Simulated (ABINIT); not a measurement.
Two runs on BN (P6_3/mmc).

The database entry behind the starting cell differs from later determinations by our own check (about 0.3 % short, minor phase), so it need not match the best structure at ambient conditions.

```xyz
4
Lattice="2.4982 0.0000 0.0000 -1.2491 2.1635 0.0000 0.0000 0.0000 6.6357" Properties=species:S:1:pos:R:3 pbc="T T T"
B     0.0000    1.4424    1.6589
B     1.2491    0.7212    4.9768
N     0.0000    1.4424    4.9768
N     1.2491    0.7212    1.6589
```

The cell and positions come from the Crystallography Open Database and are kept as given unless a step says otherwise.

The first (ABINIT, G0W0 on PBE, norm-conserving files, 3×3×2 mesh, 22 bands, screening to 87.1 eV, Godby-Needs plasmon pole) moved the gap on the mesh from 4.69 eV to 6.02 eV.

What gap does the second give (ABINIT, QSGW on PBE, norm-conserving files, 3×3×2 mesh, 22 bands, screening to 87.1 eV, Godby-Needs plasmon pole, carried to self-consistency)?

6.61 eV, that is +0.58 eV from the first. Updating levels and orbitals weakens the screening, and without vertex terms the gap overshoots.

A denser mesh or path gives a starting gap of 4.30 eV: the GW mesh misses a band edge, so its gaps are not the fundamental one.

The 3×3×2 mesh is coarse for this cell, which bears on the long-range parts of exchange and screening.

Wall times in the study that this comes from, which may hold more runs than are used here (ABINIT, PBE, BN, 4 atoms, cutoff 36 Ha), all on 4 MPI ranks of Arm Neoverse V1, shared host:

| run | k-mesh | bands | screening cutoff | frequencies | runs | wall time |
| --- | --- | --- | --- | --- | --- | --- |
| SCF | 9×9×4 | – | – | – | 1 | 13 s |
| states at fixed density | 3×3×2 | 26 | – | – | 1 | 4.1 s |
| screening | 3×3×2 | 22 | 3.2 Ha | plasmon pole | 1 | 2.9 s |
| G0W0 self-energy | 3×3×2 | 22 | 3.2 Ha | plasmon pole | 1 | 2.6 s |
| QSGW self-energy, one cycle | 3×3×2 | 22 | 3.2 Ha | plasmon pole | 5 | 7.1 to 7.4 s each |
| screening, one cycle | 3×3×2 | 22 | 3.2 Ha | plasmon pole | 7 | 2.5 to 2.7 s each |

Each time is that of one step. Some steps read the files of earlier runs, which need not all be listed here.

[Paths, hosts, dates, memory and timing lines, banners, echoed tables and standing remarks are left out of the program output.]

[Logs are printed without paths, hosts, clocks, repeated set-up lines and the standing remarks that a program may print on its own settings, such as how far it seeks lower states.]

[Runs of the session that timed out or met a known fault of the program may be left out.]

[Hosts, paths, dates, database ids (printed as entryN), source tags and the programs' standing remarks are cut or masked in the printed files.]

[G0W0 gaps are taken among the corrected bands and points alone; a level outside them can change the order at an edge.]

[Where the unnamed code stands beside ABINIT at settings called matched, ABINIT's density can come from a denser mesh and the files from another edition; pairs whose starting gaps differed by over 0.03 eV were left out, so agreement reads better than it is.]
